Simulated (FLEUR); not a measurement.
# Magnetic state of NaMnCl3 from several starts

Wanted: the moments of NaMnCl3 and the energy of each order that was tried.

Program: FLEUR MaX-R8.1. Level of theory: PBE with U = 4 eV on Mn d; all-electron FLAPW, Dirac cores, scalar-relativistic bands. Results are calculated unless marked as measured.

**1. Set-up**

It takes space group R-3 (No. 148, trigonal). Conventional cell: a = 6.591 Å, b = 6.591 Å, c = 18.627 Å, α = 90.00°, β = 90.00°, γ = 120.00°. Na has 6 Cl at 2.72 to 2.90 Å nearest. Nearest to Mn lie 6 Cl at 2.52 to 2.59 Å. Cl has 2 Mn at 2.52 to 2.59 Å and 2 Na at 2.72 to 2.90 Å nearest. Farther neighbours and most contacts between anions are not listed.

Coordinates:

```cif
data_structure
_symmetry_space_group_name_H-M 'P 1'
_symmetry_Int_Tables_number 1
_cell_length_a 7.2823
_cell_length_b 7.2823
_cell_length_c 7.2823
_cell_angle_alpha 53.813
_cell_angle_beta 53.813
_cell_angle_gamma 53.813
_cell_volume 233.59
loop_
_atom_site_label
_atom_site_type_symbol
_atom_site_fract_x
_atom_site_fract_y
_atom_site_fract_z
_atom_site_occupancy
Na1 Na 0.14490 0.14490 0.14490 1
Na2 Na 0.85510 0.85510 0.85510 1
Mn3 Mn 0.34070 0.34070 0.34070 1
Mn4 Mn 0.65930 0.65930 0.65930 1
Cl5 Cl 0.44900 0.71690 0.06720 1
Cl6 Cl 0.06720 0.44900 0.71690 1
Cl7 Cl 0.71690 0.06720 0.44900 1
Cl8 Cl 0.55100 0.28310 0.93280 1
Cl9 Cl 0.93280 0.55100 0.28310 1
Cl10 Cl 0.28310 0.93280 0.55100 1
```

**2. Order 1, typed as ferro ++**

The parallel start is the test of whether parallel moments hold. A Hubbard U acts on the open shell, since semilocal functionals spread its electrons too much.

inpgen writes inp.xml from crystal.txt; cutoffs, mixing, functional, smearing and local orbitals are then set in the file. The k list default-1 (kpts.xml, not shown) is a Γ-centred 4×4×4 mesh; where the ranks do not divide the number of points, some are split in two of half the weight.

Contents of inp.xml:

```
<?xml version="1.0" encoding="UTF-8" standalone="no"?>
<fleurInput fleurInputVersion="0.39">
   <comment>
      NaMnCl3
   </comment>
   <calculationSetup>
      <cutoffs Kmax="4.1" Gmax="12.3" GmaxXC="12.3" numbands="0"/>
      <scfLoop itmax="120" minDistance="0.0001" maxIterBroyd="15" imix="Anderson" alpha="0.05" precondParam="0.0" spinf="2.0" sdNocoIR="T"/>
      <coreElectrons ctail="T" frcor="F" kcrel="0" coretail_lmax="0"/>
      <xcFunctional name="pbe" relativisticCorrections="F"/>
      <magnetism jspins="2"/>
      <soc l_soc="F" theta="0.0" phi="0.0" spav="F"/>
      <expertModes spex="0" secvar="F"/>
      <geometryOptimization l_f="F" forcealpha="1.0" forcemix="BFGS" epsdisp="0.00001" epsforce="0.00001"/>
      <ldaU l_linMix="F" mixParam="0.05" spinf="1.0"/>
   </calculationSetup>
   <cell>
      <bzIntegration valenceElectrons="90.0" mode="hist" fermiSmearingEnergy="0.00183747">
         <kPointListSelection listName="default-1"/>
         <xi:include xmlns:xi="http://www.w3.org/2001/XInclude" href="kpts.xml"> </xi:include>
      </bzIntegration>
      <xi:include xmlns:xi="http://www.w3.org/2001/XInclude" href="sym.xml"> </xi:include>
      <bulkLattice scale="1.0">
         <bravaisMatrix>
            <row-1>    6.2275924436004022     3.5955021737185451    11.7333095076413993</row-1>
            <row-2>   -6.2275924436004022     3.5955021737185451    11.7333095076413993</row-2>
            <row-3>    0.0000000000000000    -7.1910043474181924    11.7333095076413993</row-3>
         </bravaisMatrix>
      </bulkLattice>
   </cell>
   <atomSpecies>
      <species name="Sodium (Na)" element="Na" atomicNumber="11">
         <mtSphere radius="2.8" gridPoints="925" logIncrement="0.012"/>
         <atomicCutoffs lmax="10" lnonsphr="8"/>
         <electronConfig flipSpins="F">
            <coreConfig>(1s1/2)</coreConfig>
            <valenceConfig>(2s1/2) (2p1/2) (2p3/2) (3s1/2)</valenceConfig>
            <stateOccupation state="(3s1/2)" spinUp="0.500000" spinDown="0.500000"/>
         </electronConfig>
         <energyParameters s="3" p="3" d="3" f="4"/>
         <lo type="SCLO" l="0" n="2" eDeriv="0"/>
         <lo type="SCLO" l="1" n="2" eDeriv="0"/>
      </species>
      <species name="Manganese 4.501" element="Mn" atomicNumber="25">
         <mtSphere radius="2.8" gridPoints="925" logIncrement="0.013"/>
         <atomicCutoffs lmax="10" lnonsphr="8"/>
         <electronConfig flipSpins="F">
            <coreConfig>(1s1/2) (2s1/2) (2p1/2) (2p3/2)</coreConfig>
            <valenceConfig>(3s1/2) (3p1/2) (3p3/2) (4s1/2) (3d3/2) (3d5/2)</valenceConfig>
            <stateOccupation state="(3d3/2)" spinUp="1.7505" spinDown="0.2495"/>
            <stateOccupation state="(3d5/2)" spinUp="3.0" spinDown="0.0"/>
         </electronConfig>
         <energyParameters s="4" p="4" d="3" f="4"/>
         <ldaU l="2" U="4.0" J="0.0" l_amf="F"/>
         <lo type="SCLO" l="0" n="3" eDeriv="0"/>
         <lo type="SCLO" l="1" n="3" eDeriv="0"/>
      </species>
      <species name="Chlorine (Cl)" element="Cl" atomicNumber="17">
         <mtSphere radius="1.83" gridPoints="605" logIncrement="0.019"/>
         <atomicCutoffs lmax="8" lnonsphr="6"/>
         <electronConfig flipSpins="F">
            <coreConfig>(1s1/2) (2s1/2) (2p1/2) (2p3/2)</coreConfig>
            <valenceConfig>(3s1/2) (3p1/2) (3p3/2)</valenceConfig>
            <stateOccupation state="(3p1/2)" spinUp="0.833333" spinDown="0.833333"/>
            <stateOccupation state="(3p3/2)" spinUp="1.666667" spinDown="1.666667"/>
         </electronConfig>
         <energyParameters s="3" p="3" d="3" f="4"/>
      </species>
   </atomSpecies>
   <atomGroups>
      <atomGroup species="Sodium (Na)">
         <relPos label="                   1">.1449000000 .1449000000 .1449000000</relPos>
         <relPos label="                   2">-.1449000000 -.1449000000 -.1449000000</relPos>
         <force calculate="T" relaxXYZ="TTT"/>
      </atomGroup>
      <atomGroup species="Manganese 4.501">
         <relPos label="                   3">.3407000000 .3407000000 .3407000000</relPos>
         <relPos label="                   4">-.3407000000 -.3407000000 -.3407000000</relPos>
         <force calculate="T" relaxXYZ="TTT"/>
      </atomGroup>
      <atomGroup species="Chlorine (Cl)">
         <relPos label="                   5">.4490000000 -.2831000000 .0672000000</relPos>
         <relPos label="                   6">.0672000000 .4490000000 -.2831000000</relPos>
         <relPos label="                   7">-.2831000000 .0672000000 .4490000000</relPos>
         <relPos label="                   8">-.4490000000 .2831000000 -.0672000000</relPos>
         <relPos label="                   9">-.0672000000 -.4490000000 .2831000000</relPos>
         <relPos label="                  10">.2831000000 -.0672000000 -.4490000000</relPos>
         <force calculate="T" relaxXYZ="TTT"/>
      </atomGroup>
   </atomGroups>
   <output dos="F" band="F" slice="F">
      <bandDOS minEnergy="-.5*Htr" maxEnergy="0.5*Htr" sigma="0.015" storeEVData="T"/>
      <plotting iplot="0" polar="F">
         <plot TwoD="T" vec1="  1.0  0.0  0.0" vec2="  0.0  1.0  0.0" vec3="  0.0  0.0  1.0" zero="  0.0  0.0  0.0" file="plot"/>
      </plotting>
      <moessbauerParams electricFieldGradient="F" isomerShift="F" coreHyperfine="F" valenceHyperfine="F"/>
   </output>
</fleurInput>
```

Contents of crystal.txt:

```
NaMnCl3
&input film=F cartesian=F /
3.29549999999  1.90265781211  6.20900000000
-3.29549999999  1.90265781211  6.20900000000
0.00000000000  -3.80531562421  6.20900000000
1.8897261246
1.0 1.0 1.0

10
11 0.14490000000  0.14490000000  0.14490000000
11 0.85510000000  0.85510000000  0.85510000000
25 0.34070000000  0.34070000000  0.34070000000 : 4.501
25 0.65930000000  0.65930000000  0.65930000000 : 4.501
17 0.44900000000  0.71690000000  0.06720000000
17 0.06720000000  0.44900000000  0.71690000000
17 0.71690000000  0.06720000000  0.44900000000
17 0.55100000000  0.28310000000  0.93280000000
17 0.93280000000  0.55100000000  0.28310000000
17 0.28310000000  0.93280000000  0.55100000000

&kpt div1=4 div2=4 div3=4 gamma=T /
```

The run is started by

```
> OMP_NUM_THREADS=1 inpgen -f crystal.txt > inpgen.log  # inp.xml is then edited as shown
> OMP_NUM_THREADS=1 mpirun -n 4 fleur_MPI > fleur.log
```

What it wrote:

```text
Welcome to FLEUR        (www.flapw.de)
      MaX-Release 8.1          (www.max-centre.eu)

 ========== k-point set info ==========
 Selected k-point list: default-1
 k-point list type: mesh
 0 x 0 x 0
 Number of k points: 16

 ------------Calculation Setup---------------------------
 Number of MPI-tasks      :            4
 Number of PE/node        :            4
 Number of OMP-threads    :            1
 k-points in parallel     :            4
 pe's per k-point         :            1
 No of k-point loops      :            4
 Eigenvalue solver        :       lapack
 Number of basis functions:         1906
 Approximate size of matrices (H+S) per k-point:         0.054 GB
 --------------------------------------------------------
 no density matrix found ... skipping LDA+U
 Reset of history
 Iteration:     1   Distance:       5.62394818 me/bohr^3
 Iteration:     2   Distance:       5.32831391 me/bohr^3
 Iteration:     3   Distance:       4.91526295 me/bohr^3
 Iteration:     4   Distance:       2.54160419 me/bohr^3
 Iteration:     5   Distance:       0.91577665 me/bohr^3
 Iteration:     6   Distance:       0.82644939 me/bohr^3
 Iteration:     7   Distance:       0.21472593 me/bohr^3
 Iteration:     8   Distance:       0.15202598 me/bohr^3
 Iteration:     9   Distance:       0.05149352 me/bohr^3
 Iteration:    10   Distance:       0.01515718 me/bohr^3
 Iteration:    11   Distance:       0.01274357 me/bohr^3
 Iteration:    12   Distance:       0.00331924 me/bohr^3
 Iteration:    13   Distance:       0.00307626 me/bohr^3
 Iteration:    14   Distance:       0.00098715 me/bohr^3
 Iteration:    15   Distance:       0.00032374 me/bohr^3
 Iteration:    16   Distance:       0.00022826 me/bohr^3
 Iteration:    17   Distance:       0.00021606 me/bohr^3
 Iteration:    18   Distance:       0.00009758 me/bohr^3

 ********************************************************************
 Run finished successfully
 Stop message:
   all done
 ********************************************************************

--- out.xml (last complete iteration) ---
<iteration numberForCurrentRun="   18" overallNumber="   18">
         [... left out ...]
         <bandgap value="4.2471944040" units="eV"/>
         <sumValenceSingleParticleEnergies value="-54.1086312421" units="Htr"/>
         <FermiEnergy value="0.0469755824" units="Htr"/>
         <valenceDensity>
            <mtCharges spin="1">
               <mtCharge atomType="1" total="4.1967601" s="1.0607434" p="3.0710048" d="0.0449224" f="0.0140862"/>
               <mtCharge atomType="2" total="9.4916493" s="1.2092857" p="3.2531976" d="4.9650780" f="0.0453156"/>
               <mtCharge atomType="3" total="2.2559334" s="0.7125469" p="1.5377885" d="0.0050807" f="0.0004345"/>
            </mtCharges>
            <mtCharges spin="2">
               <mtCharge atomType="1" total="4.1893366" s="1.0582928" p="3.0682349" d="0.0433908" f="0.0136177"/>
               <mtCharge atomType="2" total="4.7310576" s="1.1645750" p="3.2168228" d="0.2849852" f="0.0451403"/>
               <mtCharge atomType="3" total="2.2243733" s="0.7087721" p="1.5134207" d="0.0020370" f="0.0001260"/>
            </mtCharges>
            <spinDependentCharge spin="1" total="50.0000000" interstitial="9.0875808" mtSpheres="40.9124192"/>
            <spinDependentCharge spin="2" total="40.0000000" interstitial="8.8129718" mtSpheres="31.1870282"/>
            <totalCharge value="90.0000000000"/>
         </valenceDensity>
         [... left out ...]
         <allElectronCharges>
            <spinDependentCharge spin="1" total="92.0000000" interstitial="9.0882971" mtSpheres="82.9117029"/>
            <spinDependentCharge spin="2" total="82.0000000" interstitial="8.8136874" mtSpheres="73.1863126"/>
            <totalCharge value="173.9999999774"/>
         </allElectronCharges>
         <magneticMomentsInMTSpheres units="muBohr">
            <globalMagMoment atomType="1" vec="0.00000   0.00000   0.00742"/>
            <localMagMoment atomType="1" vec="0.00000   0.00000   0.00742"/>
            <globalMagMoment atomType="2" vec="0.00000   0.00000   4.76059"/>
            <localMagMoment atomType="2" vec="0.00000   0.00000   4.76059"/>
            <globalMagMoment atomType="3" vec="0.00000   0.00000   0.03156"/>
            <localMagMoment atomType="3" vec="0.00000   0.00000   0.03156"/>
         </magneticMomentsInMTSpheres>
         <moessbauerParams unitsHFF="kG" unitsIS="e/bohr^3" unitsEFG="Htr/bohr^2">
         </moessbauerParams>
         <totalEnergy value="    -5411.6390705526" units="Htr">
            <sumOfEigenvalues value="    -3086.9109322377">
               <coreElectrons value="-3032.8023009956"/>
               <valenceElectrons value="-54.1086312421"/>
            </sumOfEigenvalues>
            <densityCoulombPotentialIntegral value="-8149.7254497329"/>
            <densityEffectivePotentialIntegral value="-8541.7302138289"/>
            <chargeDenXCDenIntegral value="-302.9003724915"/>
            <FockExchangeEnergyValence value="0.0000000000"/>
            <FockExchangeEnergyCore value="0.0000000000"/>
            <atomTypeDependentContributions atomType="1">
               <electronNucleiInteractionDifferentMTs value="389.2801645845"/>
               <MadelungTerm value="-4.5819386240"/>
            </atomTypeDependentContributions>
            <atomTypeDependentContributions atomType="2">
               <electronNucleiInteractionDifferentMTs value="2765.0301914463"/>
               <MadelungTerm value="-10.5952774037"/>
            </atomTypeDependentContributions>
            <atomTypeDependentContributions atomType="3">
               <electronNucleiInteractionDifferentMTs value="3251.1584552612"/>
               <MadelungTerm value="-68.7781307949"/>
            </atomTypeDependentContributions>
            <dftUCorrection value="-0.7289033288"/>
            <tkbTimesEntropy value="0.0000000000"/>
            <freeEnergy value="-5411.6390705526"/>
            <extrapolationTo0K value="-5411.6390705526"/>
         </totalEnergy>
         <ldaUDensityMatrix>
            <densityMatrixFor spin="1" atomType="2" uIndex="1" l="2" U="4.00000000" J="0.00000000">
               (+0.99050,+0.00000) (+0.00000,+0.00000) (+0.00000,+0.00000) (-0.02022,+0.00155) (+0.00000,+0.00000)
               (+0.00000,+0.00000) (+1.00431,+0.00000) (+0.00000,+0.00000) (+0.00000,+0.00000) (+0.02022,-0.00155)
               (+0.00000,+0.00000) (+0.00000,+0.00000) (+0.97544,+0.00000) (+0.00000,+0.00000) (+0.00000,+0.00000)
               (-0.02022,-0.00155) (+0.00000,+0.00000) (+0.00000,+0.00000) (+1.00431,+0.00000) (+0.00000,+0.00000)
               (+0.00000,+0.00000) (+0.02022,+0.00155) (+0.00000,+0.00000) (+0.00000,+0.00000) (+0.99050,+0.00000)
            </densityMatrixFor>
            <densityMatrixFor spin="2" atomType="2" uIndex="1" l="2" U="4.00000000" J="0.00000000">
               (+0.05220,+0.00000) (+0.00000,+0.00000) (+0.00000,+0.00000) (-0.04249,+0.00360) (+0.00000,+0.00000)
               (+0.00000,+0.00000) (+0.08019,+0.00000) (+0.00000,+0.00000) (+0.00000,+0.00000) (+0.04249,-0.00360)
               (+0.00000,+0.00000) (+0.00000,+0.00000) (+0.02020,+0.00000) (+0.00000,+0.00000) (+0.00000,+0.00000)
               (-0.04249,-0.00360) (+0.00000,+0.00000) (+0.00000,+0.00000) (+0.08019,+0.00000) (+0.00000,+0.00000)
               (+0.00000,+0.00000) (+0.04249,+0.00360) (+0.00000,+0.00000) (+0.00000,+0.00000) (+0.05220,+0.00000)
            </densityMatrixFor>
         </ldaUDensityMatrix>
         <ldaUDensityMatrixConvergence>
            <distance spin="1" distance="0.000002"/>
            <distance spin="2" distance="0.000004"/>
         </ldaUDensityMatrixConvergence>
         <densityConvergence units="me/bohr^3">
            <chargeDensity spin="1" distance="0.0000589895"/>
            <chargeDensity spin="2" distance="0.0000666073"/>
            <overallChargeDensity distance="0.0000794392"/>
            <spinDensity distance="0.0000975807"/>
         </densityConvergence>
      </iteration>
```

Elapsed: 6.4 min, on 4 MPI ranks of Arm Neoverse V1, shared host; peak memory 1 GiB.

Spin moment in the muffin-tin sphere by atom:

```
atom  spin moment in the muffin-tin sphere (μB)
 Na1                                       0.01
 Na2                                       0.01
 Mn3                                       4.76
 Mn4                                       4.76
 Cl5                                       0.03
 Cl6                                       0.03
 Cl7                                       0.03
 Cl8                                       0.03
 Cl9                                       0.03
Cl10                                       0.03
```

This step gave:

```yaml
free_energy: -147258.2010 eV
program_s_band_gap_on_this_mesh_in_a_metal_only_a_level_spacing: 4.247 eV
magnetization: 10 μB
final_state: ferromagnetic
```

After 18 cycles the largest moment stands at 4.76 μB.

(Continued in part 2 of 2.)

[Logs and program files are shortened in this print: banners, set-up blocks, solver, clock and traceback lines can be left out without a mark of their own.]

[Logs are printed without paths, hosts, clocks, repeated set-up lines and the standing remarks that a program may print on its own settings, such as how far it seeks lower states.]

[Hosts, paths, dates, database ids (printed as entryN), source tags and the programs' standing remarks are cut or masked in the printed files.]

[Where a cell is said to come from a database of computed structures, the database is the Materials Project.]
